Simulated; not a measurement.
# MgH2 (P4_2/mnm): H_i (4-fold void), q = +1

How does the lattice of MgH2 (P4_2/mnm) respond to H_i (4-fold void) at charge +1, and which states lie at the filling edge? The model is a cell of 72 host atoms with 1 H put in.

Program: an electronic-structure code. Level of theory: plane-wave PAW DFT, PBEsol; relaxation and single points of a defect supercell at fixed charge in a uniform background. Results are calculated unless marked as measured.

### 1. Set-up

The cell holds 73 atoms: 24 Mg and 49 H. Its edges and angles: a = 8.954 Å, b = 8.954 Å, c = 9.023 Å, α = 90.0°, β = 90.0°, γ = 90.0°. It derives from MgH2 (space group P4_2/mnm). Nearest the centre at fractional (0.250, 0.000, 0.750): H73 at 0.00 Å, H33 at 1.79 Å, H36 at 1.79 Å, H16 at 1.79 Å, H17 at 1.79 Å, Mg31 at 2.36 Å, Mg14 at 2.36 Å, Mg50 at 2.36 Å. The cell carries charge +1.

As a file:

```xyz
73
Lattice="8.9544 0.0000 0.0000 0.0000 8.9544 0.0000 0.0000 0.0000 9.0232" Properties=species:S:1:pos:R:3 pbc="T T T"
Mg    2.2386    2.2386    1.5039
Mg    0.0000    0.0000    0.0000
H     3.1141    3.1141    0.0000
H     3.6017    0.8755    1.5039
H     1.3631    1.3631    0.0000
H     0.8755    3.6017    1.5039
Mg    2.2386    2.2386    4.5116
Mg    0.0000    0.0000    3.0077
H     3.1141    3.1141    3.0077
H     3.6017    0.8755    4.5116
H     1.3631    1.3631    3.0077
H     0.8755    3.6017    4.5116
Mg    2.2386    2.2386    7.5194
Mg    0.0000    0.0000    6.0155
H     3.1141    3.1141    6.0155
H     3.6017    0.8755    7.5194
H     1.3631    1.3631    6.0155
H     0.8755    3.6017    7.5194
Mg    2.2386    6.7158    1.5039
Mg    0.0000    4.4772    0.0000
H     3.1141    7.5913    0.0000
H     3.6017    5.3527    1.5039
H     1.3631    5.8403    0.0000
H     0.8755    8.0789    1.5039
Mg    2.2386    6.7158    4.5116
Mg    0.0000    4.4772    3.0077
H     3.1141    7.5913    3.0077
H     3.6017    5.3527    4.5116
H     1.3631    5.8403    3.0077
H     0.8755    8.0789    4.5116
Mg    2.2386    6.7158    7.5194
Mg    0.0000    4.4772    6.0155
H     3.1141    7.5913    6.0155
H     3.6017    5.3527    7.5194
H     1.3631    5.8403    6.0155
H     0.8755    8.0789    7.5194
Mg    6.7158    2.2386    1.5039
Mg    4.4772    0.0000    0.0000
H     7.5913    3.1141    0.0000
H     8.0789    0.8755    1.5039
H     5.8403    1.3631    0.0000
H     5.3527    3.6017    1.5039
Mg    6.7158    2.2386    4.5116
Mg    4.4772    0.0000    3.0077
H     7.5913    3.1141    3.0077
H     8.0789    0.8755    4.5116
H     5.8403    1.3631    3.0077
H     5.3527    3.6017    4.5116
Mg    6.7158    2.2386    7.5194
Mg    4.4772    0.0000    6.0155
H     7.5913    3.1141    6.0155
H     8.0789    0.8755    7.5194
H     5.8403    1.3631    6.0155
H     5.3527    3.6017    7.5194
Mg    6.7158    6.7158    1.5039
Mg    4.4772    4.4772    0.0000
H     7.5913    7.5913    0.0000
H     8.0789    5.3527    1.5039
H     5.8403    5.8403    0.0000
H     5.3527    8.0789    1.5039
Mg    6.7158    6.7158    4.5116
Mg    4.4772    4.4772    3.0077
H     7.5913    7.5913    3.0077
H     8.0789    5.3527    4.5116
H     5.8403    5.8403    3.0077
H     5.3527    8.0789    4.5116
Mg    6.7158    6.7158    7.5194
Mg    4.4772    4.4772    6.0155
H     7.5913    7.5913    6.0155
H     8.0789    5.3527    7.5194
H     5.8403    5.8403    6.0155
H     5.3527    8.0789    7.5194
H     2.2386    0.0000    6.7674
```

Screening for the image-charge correction: ε∞ = (4.16, 4.16, 4.21), ε0 = (11.89, 11.89, 8.50), from a response run on this crystal (DFPT, PBEsol) at that run's own cell.

The cell's shortest repeat is 9.0 Å.

### 2. Relaxing the atoms, PBEsol

Random displacements of about 0.05 Å break the site symmetry at the start, so that the relaxation can reach a distorted minimum if there is one. Forces are taken at the zone centre alone. The cell holds 1 electron fewer than the neutral one, with a uniform background that keeps it neutral on the whole.

Input file qp1.relax_smeared/input.yaml:

```yaml
crystal:
  lattice:
    - [4.47718515, 0.0, 0.0]
    - [0.0, 4.47718515, 0.0]
    - [0.0, 0.0, 3.0077407]
  atoms:
    - { symbol: Mg, position: [0.5, 0.5, 0.5] }
    - { symbol: Mg, position: [0.0, 0.0, 0.0] }
    - { symbol: H, position: [0.69554375, 0.69554375, 0.0] }
    - { symbol: H, position: [0.80445625, 0.19554375, 0.5] }
    - { symbol: H, position: [0.30445625, 0.30445625, 0.0] }
    - { symbol: H, position: [0.19554375, 0.80445625, 0.5] }
  supercell: [2, 2, 3]
  defects: [{ interstitial: { symbol: H, position: [0.25, 0.0, 0.75] } }]
total_charge: 1
basis:
  ecutwfc: 420
  xc_grid: 2
hamiltonian:
  xc: pbesol
kpoints:
  mp_grid: { grid: [1, 1, 1] }
scf:
  occupations: { method: fermi_dirac, width: 0.01 }
  max_iter: 80
output:
  forces: true
  charged_corrections: { epsilon: [4.16, 4.16, 4.21], static_epsilon: [11.89, 11.89, 8.5] }
relax:
  f_tol: 0.01
  max_steps: 80
  random_displacement: { amplitude: 0.05, seed: 7 }
checkpoint:
  write: "../qp1.relax_smeared.run"
  compress: false
  write_wavefunctions: true
  write_every: 100000
```

Command:

```bash
$ dft run input.yaml --threads 4 --pin off --max-ram 7536MiB --backend cpu --events-out ev --progress --plain --runs-dir out
```

Numbers of over 12 decimals in the logs are rounded to 6 here.

Log:

```text
[... repeated set-up lines and file paths are left out, and long positions are rounded to six places ...]
Engine: dft, x86_64-unknown-linux-gnu
Pseudopotentials: kind: paw
Pseudopotential: Mg, paw, valence charge 10, recommended cutoff 420 eV (normal), Mg.paw
Pseudopotential: H, paw, valence charge 1, recommended cutoff 420 eV (normal), H.paw
Functional definition: PBEsol
  exchange = pbesol_x
  correlation = pbesol_c
Crystal: 73 atoms, lattice volume = 723.489 Å³
Basis set: ecut = 420 eV, 14111 PW (Γ), exchange–correlation on 120×120×128 points (8 copies of the dense FFT grid, shifted against one another)
Bands: 217, of which v1, the nominal top of the filled ones, is band 144 counted from 1 (143 counted from 0)
Symmetry: 1 space group operations
k-points: 1
Non-local potential: Mg, projectors of the file, l = 0: 3, l = 1: 2, l = 2: 1
Non-local potential: H, projectors of the file, l = 0: 2, l = 1: 1
PAW form: soft (Blöchl's): semilocal exchange-correlation on the pseudo side does not see the compensation charge
PAW frozen core: Mg, regenerated for the run's functional, and the local potential with it (the file was generated under x = pbe(κ = 0.804, μ = 0.219515), c = pbe(β = 0.066725))
PAW one-centre angular grid: Mg, 110 points (default); XC on 64 Gauss nodes
PAW one-centre angular grid: H, 110 points (default); XC on 64 Gauss nodes
Initial density: superposition of atomic densities (neutral atoms scaled as one to the charged cell's electrons: chi_scale 0, normalization atom), corrected by the library's trained network
Initial wavefunctions: pseudopotential atomic-orbital guess
Functional: x = pbesol(κ = 0.804, μ = 0.123457), c = pbesol(β = 0.046)
SCF iter   1: F=—  HF=-46669.204398 eV  |F-HF|=—  |Δ(HF+E_count)|=         —  Δρ=1.23e-2  dr2=1.79e0  ethr=1.77e-3  ⟨swp⟩=6.0  Hψ=987  notcnv=0  defer=23
preconditioner: auto → Resta (q_TF=auto, 2.340 Å⁻¹)  ε∞=2.8  [insulator: Δε(μ)=2.416 eV  Ē_g=9.993 eV  σ=0.010 eV  W_gap=1.00  n_scr=170 (ndim 8)  ℏωp=13.5 eV  f_vac=0.000  D(μ)=0.00/eV (n_scr^D=0)  ε∞_Penn≈2.8]
SCF iter   2: F=—  HF=-46668.666802 eV  |F-HF|=—  |Δ(HF+E_count)|=   5.38e-1  Δρ=5.42e-3  dr2=3.07e-1  ethr=6.21e-4  ⟨swp⟩=2.0  Hψ=256  notcnv=0  defer=67
SCF iter   3: F=—  HF=-46668.545049 eV  |F-HF|=—  |Δ(HF+E_count)|=   1.22e-1  Δρ=1.19e-3  dr2=1.37e-2  ethr=1.07e-4  ⟨swp⟩=5.0  Hψ=212  notcnv=0  defer=67
SCF iter   4: F=—  HF=-46668.541581 eV  |F-HF|=—  |Δ(HF+E_count)|=   3.47e-3  Δρ=2.50e-4  dr2=3.81e-4  ethr=4.76e-6  ⟨swp⟩=2.0  Hψ=304  notcnv=0  defer=67
SCF iter   5: F=—  HF=-46668.542081 eV  |F-HF|=—  |Δ(HF+E_count)|=   5.00e-4  Δρ=5.94e-5  dr2=4.03e-5  ethr=1.32e-7  ⟨swp⟩=2.0  Hψ=197  notcnv=0  defer=67
SCF iter   6: F=-46668.542078 eV  HF=-46668.542078 eV  |F-HF|=6.08e-7  |Δ(HF+E_count)|=   3.90e-6  Δρ=1.37e-5  dr2=1.45e-6  ethr=8.68e-10  ⟨swp⟩=3.0  Hψ=671  notcnv=0
SCF 1 converged in 6 iterations: F = -46668.542078 eV  dr2 = 1.45e-6
  greatest PAW one-centre occupation: 1.000 electrons in one spin orbital (limit 2), on the Mg atom at site 12 (counted from 0), in its partial waves of l = 0
relax step   1: F+E_penalty+E_count = -46668.54207812 eV  Δ(F+E_penalty+E_count) = +0.000e0 eV  max|allowed force component| = 9.793e-1 eV/Å  Δτ_max = 0.0000 Å  (6 SCF iters, dr2 threshold 2.50e-6 eV, accepted)
[... the SCF cycles and remarks between the steps are left out from here to the last step ...]
relax step   2: F+E_penalty+E_count = -46669.61523754 eV  Δ(F+E_penalty+E_count) = -1.073e0 eV  max|allowed force component| = 6.590e-1 eV/Å  Δτ_max = 0.1950 Å  (5 SCF iters, dr2 threshold 5.99e-5 eV, accepted)
relax step   3: F+E_penalty+E_count = -46670.11330142 eV  Δ(F+E_penalty+E_count) = -4.981e-1 eV  max|allowed force component| = 1.018e0 eV/Å  Δτ_max = 0.1951 Å  (5 SCF iters, dr2 threshold 2.71e-5 eV, accepted)
relax step   4: F+E_penalty+E_count = -46670.45864952 eV  Δ(F+E_penalty+E_count) = -3.453e-1 eV  max|allowed force component| = 4.971e-1 eV/Å  Δτ_max = 0.1945 Å  (4 SCF iters, dr2 threshold 1.00e-4 eV, accepted)
relax step   5: F+E_penalty+E_count = -46670.64781470 eV  Δ(F+E_penalty+E_count) = -1.892e-1 eV  max|allowed force component| = 3.818e-1 eV/Å  Δτ_max = 0.1723 Å  (4 SCF iters, dr2 threshold 5.89e-5 eV, accepted)
relax step   6: F+E_penalty+E_count = -46670.77915880 eV  Δ(F+E_penalty+E_count) = -1.313e-1 eV  max|allowed force component| = 6.562e-1 eV/Å  Δτ_max = 0.1952 Å  (4 SCF iters, dr2 threshold 3.47e-5 eV, accepted)
relax step   7: F+E_penalty+E_count = -46670.91669144 eV  Δ(F+E_penalty+E_count) = -1.375e-1 eV  max|allowed force component| = 4.734e-1 eV/Å  Δτ_max = 0.2000 Å  (4 SCF iters, dr2 threshold 1.00e-4 eV, accepted)
relax step   8: F+E_penalty+E_count = -46670.88075261 eV  Δ(F+E_penalty+E_count) = +3.594e-2 eV  max|allowed force component| = 1.871e0 eV/Å  Δτ_max = 0.1570 Å  (4 SCF iters, dr2 threshold 1.00e-4 eV, rejected (line search))
relax step   9: F+E_penalty+E_count = -46670.97554470 eV  Δ(F+E_penalty+E_count) = -5.885e-2 eV  max|allowed force component| = 2.388e-1 eV/Å  Δτ_max = 0.0746 Å  (6 SCF iters, accepted)
relax step  10: F+E_penalty+E_count = -46671.00261779 eV  Δ(F+E_penalty+E_count) = -2.707e-2 eV  max|allowed force component| = 8.219e-2 eV/Å  Δτ_max = 0.0999 Å  (4 SCF iters, dr2 threshold 1.45e-5 eV, accepted)
relax step  11: F+E_penalty+E_count = -46671.02773983 eV  Δ(F+E_penalty+E_count) = -2.512e-2 eV  max|allowed force component| = 1.400e-1 eV/Å  Δτ_max = 0.1500 Å  (6 SCF iters, dr2 threshold 8.00e-7 eV, accepted)
relax step  12: F+E_penalty+E_count = -46671.05787161 eV  Δ(F+E_penalty+E_count) = -3.013e-2 eV  max|allowed force component| = 2.824e-1 eV/Å  Δτ_max = 0.2000 Å  (5 SCF iters, dr2 threshold 2.32e-6 eV, accepted)
relax step  13: F+E_penalty+E_count = -46671.06400970 eV  Δ(F+E_penalty+E_count) = -6.138e-3 eV  max|allowed force component| = 7.613e-1 eV/Å  Δτ_max = 0.1917 Å  (4 SCF iters, dr2 threshold 7.98e-5 eV, accepted)
relax step  14: F+E_penalty+E_count = -46671.09585355 eV  Δ(F+E_penalty+E_count) = -3.184e-2 eV  max|allowed force component| = 1.524e-1 eV/Å  Δτ_max = 0.1347 Å  (4 SCF iters, dr2 threshold 1.00e-4 eV, accepted)
relax step  15: F+E_penalty+E_count = -46671.09673124 eV  Δ(F+E_penalty+E_count) = -8.777e-4 eV  max|allowed force component| = 6.675e-2 eV/Å  Δτ_max = 0.0290 Å  (5 SCF iters, dr2 threshold 1.45e-6 eV, accepted)
relax step  16: F+E_penalty+E_count = -46671.09866838 eV  Δ(F+E_penalty+E_count) = -1.937e-3 eV  max|allowed force component| = 2.291e-2 eV/Å  Δτ_max = 0.0173 Å  (5 SCF iters, dr2 threshold 2.78e-7 eV, accepted)
SCF iter   1: F=—  HF=-46671.098587 eV  |F-HF|=—  |Δ(HF+E_count)|=         —  Δρ=2.22e-4  dr2=2.82e-4  ethr=5.80e-7  ⟨swp⟩=5.0  Hψ=509  notcnv=0  defer=14
SCF iter   2: F=—  HF=-46671.098522 eV  |F-HF|=—  |Δ(HF+E_count)|=   6.50e-5  Δρ=1.11e-4  dr2=6.45e-5  ethr=9.78e-8  ⟨swp⟩=2.0  Hψ=251  notcnv=0  defer=14
SCF iter   3: F=—  HF=-46671.098782 eV  |F-HF|=—  |Δ(HF+E_count)|=   2.60e-4  Δρ=8.60e-6  dr2=5.96e-7  ethr=2.24e-8  ⟨swp⟩=2.0  Hψ=196  notcnv=0  defer=14
SCF iter   4: F=-46671.098782 eV  HF=-46671.098782 eV  |F-HF|=5.63e-9  |Δ(HF+E_count)|=   1.42e-8  Δρ=1.50e-6  dr2=1.80e-8  ethr=3.47e-11  ⟨swp⟩=4.0  Hψ=557  notcnv=0
SCF 17 converged in 4 iterations: F = -46671.098782 eV  dr2 = 1.80e-8
relax step  17: F+E_penalty+E_count = -46671.09878213 eV  Δ(F+E_penalty+E_count) = -1.138e-4 eV  max|allowed force component| = 1.616e-3 eV/Å  Δτ_max = 0.0059 Å  (4 SCF iters, accepted)
NSCF: frozen V_eff on 1 k-points
the band table was solved once a step of the walk had ended and its energy, with any forces and stress, was formed, with the checks that follow a solve (928 applications of the Hamiltonian). They found nothing against the state; [...]
SCF converged after 4 iterations
Free energy (F): -46671.098782 eV
Harris-Foulkes:  -46671.098782 eV  (|F-HF|=5.63e-9)
Internal energy: -46671.098782 eV  (E = F + TS)
E sigma→0 (E₀):  -46671.098782 eV
Fermi energy:    3.921244 eV
--- Per-component energies (eV) ---
  E_band       = -8940.922130
  E_kinetic    = 2494.650109
  E_local      = -41244.438607  (includes V_loc(G=0)·N_el)
  E_nonlocal   = 2366.526007
  E_hartree    = 14782.783345
  E_xc         = -1124.065277
  E_vxc        = -1460.866202  (∫ρ·V_xc dr)
  E_paw        = -6767.473353  (= ΣΔE_a)
  E_vpaw       = -662.298395  (= ΣTr[D̂ρ^β])
  E_aug_tail   = -0.061789  (compensation charges beyond the density's cutoff)
  E_ewald      = -17180.431913
  E_core_change = 1.412694  (= ΣΔE_core)
  E_smearing   = -0.000000  (= −TS)
  E_closure    = -0.000000  (closes the sum)
  E_deformation_potential = 10.183689  (in the stress; not in F)
  Σ components = -46671.098782   (vs F -46671.098782, Δ=0.00e0)
--- Forces (eV/Å), atoms counted from 1 ---
  atom   1  Mg    -0.00053079     0.00039994    -0.00012234
  atom   2  Mg     0.00049017     0.00048530     0.00016770
  [... 10 atoms left out ...]
  atom  13  Mg    -0.00161674     0.00124986    -0.00024168
  atom  14  Mg     0.00045073     0.00044472    -0.00024737
  [... 1 atom left out ...]
  atom  16  H      0.00149981     0.00148213    -0.00006614
  atom  17  H     -0.00028337    -0.00005580     0.00003614
  [... 3 atoms left out ...]
  atom  21  H      0.00025627     0.00030261    -0.00052927
  [... 9 atoms left out ...]
  atom  31  Mg    -0.00022059    -0.00049572    -0.00014373
  [... 1 atom left out ...]
  atom  33  H      0.00059003     0.00028331     0.00042824
  [... 2 atoms left out ...]
  atom  36  H     -0.00070063     0.00008161     0.00007704
  [... 13 atoms left out ...]
  atom  50  Mg     0.00006355    -0.00011464    -0.00064537
  [... 22 atoms left out ...]
  atom  73  H     -0.00070424    -0.00092193     0.00013898
  max |Σ_I F_I| component: 7.45e-5 eV/Å
--- Charged-cell corrections in eV (Makov–Payne, q = +1.000 e, ε = [11.890, 11.890, 8.500]) ---
  F (periodic)     = -46671.098782  (uncorrected; the corrections below are reported, never added to it)
  E_corr1          = +0.211756  (monopole, q²α_M/2ε̄L, of the cell on which ε is isotropic)
  F Makov-Payne    = -46670.887026  (F + E_corr1; no measured alignment; for a localised charge, not one spread in a band: unchecked)
  no potential alignment in this run, which stands beside a crystal: run the host's input off dft write-host-input, and read the two finished runs by dft place-levels (neither reads a slab, a wire or a sheet, whose cell leaves a vacuum)
--- Band table (eV) ---
  k-point 0: bands = ["-71.5283", "-71.5280", "-71.4554", "-71.2490", [... 209 left out ...] "13.7539", "13.7692", "13.8089", "13.9956"]
--- Relaxed structure (17 steps of the walk, 16 accepted, 0 SCFs on fresh bases) ---
  F+E_penalty+E_count = -46671.09878213 eV   max|allowed force component| = 1.616e-3 eV/Å
  atoms:
    - { symbol: Mg, position: [0.251597, 0.244945, 0.163597] }
    - { symbol: Mg, position: [-0.002308, -0.001414, -0.001212] }
    [... 10 atoms left out ...]
    - { symbol: Mg, position: [0.221334, 0.275263, 0.832254] }
    - { symbol: Mg, position: [-0.002310, -0.001414, 0.665711] }
    [... 1 atom left out ...]
    - { symbol: H, position: [0.425505, 0.132660, 0.832251] }
    - { symbol: H, position: [0.154977, 0.149068, 0.672662] }
    [... 3 atoms left out ...]
    - { symbol: H, position: [0.347205, 0.852448, -0.004658] }
    [... 9 atoms left out ...]
    - { symbol: Mg, position: [0.245847, 0.746690, 0.832254] }
    [... 1 atom left out ...]
    - { symbol: H, position: [0.347188, 0.852474, 0.669170] }
    [... 2 atoms left out ...]
    - { symbol: H, position: [0.094479, 0.900293, 0.832249] }
    [... 13 atoms left out ...]
    - { symbol: Mg, position: [0.521341, -0.024797, 0.649218] }
    [... 22 atoms left out ...]
    - { symbol: H, position: [0.363526, 0.070697, 0.832222] }
```

Elapsed: 20 s, on 4 threads of Intel Xeon 6975P-C (Granite Rapids), shared host; peak memory 0.94 GiB; 67 s of CPU time.

The steps of the relaxation:

| step | energy less that of the first step (eV) | largest force component (eV/Å) |
| --- | --- | --- |
| 1 | 0.0000 | 0.9793 |
| 2 | -1.0732 | 0.6590 |
| 3 | -1.5712 | 1.0184 |
| 4 | -1.9166 | 0.4971 |
| 5 | -2.1057 | 0.3818 |
| 6 | -2.2371 | 0.6562 |
| 7 | -2.3746 | 0.4734 |
| 8 | -2.3387 | 1.8707 |
| 9 | -2.4335 | 0.2388 |
| 10 | -2.4605 | 0.0822 |
| 11 | -2.4857 | 0.1400 |
| 12 | -2.5158 | 0.2824 |
| 13 | -2.5219 | 0.7613 |
| 14 | -2.5538 | 0.1524 |
| 15 | -2.5547 | 0.0668 |
| 16 | -2.5566 | 0.0229 |
| 17 | -2.5567 | 0.0016 |

Relaxation step 8 was tried and not accepted.

The atoms that moved most (Å, from the sites as typed, ahead of the random displacement, the mean shift of all atoms taken out):

```
atom      dx      dy      dz  length
 H73   1.014   0.636   0.741   1.408
 H16   0.206   0.315  -0.010   0.377
Mg13  -0.259   0.229  -0.010   0.346
Mg50   0.189  -0.219  -0.158   0.330
Mg38   0.189  -0.219   0.137   0.320
 H18  -0.157   0.128  -0.010   0.203
 H66   0.041  -0.072  -0.160   0.180
 H60   0.042  -0.072   0.139   0.162
```

The largest force component ends at 0.0016 eV/Å, within the tolerance of 0.01 eV/Å. The energy fell by 2.56 eV, counted from the randomly displaced start.

Neighbours of H73 at the end:

| atom | distance (Å) |
| --- | --- |
| H16 | 0.785 |
| Mg13 | 2.231 |
| Mg50 | 2.336 |
| Mg38 | 2.336 |
| H33 | 2.450 |
| H21 | 2.451 |
| H17 | 2.460 |
| H5 | 2.460 |

Among the atoms that came to bonding distance: H16–H73 0.78 Å (from 1.79).

(Continued in part 2 of 2.)

[Logs are printed without paths, hosts, clocks, repeated set-up lines and the standing remarks that a program may print on its own settings, such as how far it seeks lower states.]

[Hosts, paths, dates, database ids (printed as entryN), source tags and the programs' standing remarks are cut or masked in the printed files.]

[A defect's name tells the site on which it was built; relaxed atoms can leave that site.]

[For some hosts the program warned that the k-mesh of the response run may be too coarse for force constants and the static dielectric constant; such warnings are not shown here.]
